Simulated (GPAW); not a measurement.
Planning a run of GPAW 26.7.0 on RbBr (Fm-3m). The input:

```python
import json
import numpy as np
from gpaw.mpi import world
from gpaw import GPAW

calc = GPAW('gs.gpw').fixed_density(kpts={'size': (4, 4, 4), 'gamma': True},
    parallel={'domain': 1, 'band': 1},
    txt='nscf.txt')
calc.diagonalize_full_hamiltonian(nbands=433)
calc.write('full.gpw', mode='all')
res = {}
kpts = calc.get_ibz_k_points()
res['kpts'] = kpts
res['eigenvalues'] = [calc.get_eigenvalues(kpt=k) for k in range(len(kpts))]
res['n_electrons'] = calc.get_number_of_electrons()

if world.rank == 0:
    with open('result.json', 'w') as f:
        json.dump(res, f, default=lambda x: x.tolist())
```

The database entry behind the starting cell differs from later determinations by our own check (about 0.5 % short), so it need not match the best structure at ambient conditions.

```sh
mpirun -n 4 gpaw python run.py
```

The stored states that it reads are on a 4×4×4 mesh. Symmetry: Fm-3m, No. 225, cubic system. The conventional cell has a = 6.854 Å, b = 6.854 Å, c = 6.854 Å, α = 90.00°, β = 90.00°, γ = 90.00°. Nearest to Rb lie 6 Br at 3.43 Å. Nearest to Br lie 6 Rb at 3.43 Å. Farther neighbours and most contacts between anions are not listed.

Question: Estimate wall time and host memory on 4 MPI ranks of Arm Neoverse V1, shared host.

It took 19 s; on shared hardware allow 9.4 s to 38 s. Peak host memory was 1.6 GiB.

[Paths, hosts, dates, memory and timing lines, banners, echoed tables and standing remarks are left out of the program output.]

[Logs are printed without paths, hosts, clocks, repeated set-up lines and the standing remarks that a program may print on its own settings, such as how far it seeks lower states.]

[Runs of the session that timed out or met a known fault of the program may be left out.]

[Hosts, paths, dates, database ids (printed as entryN), source tags and the programs' standing remarks are cut or masked in the printed files.]
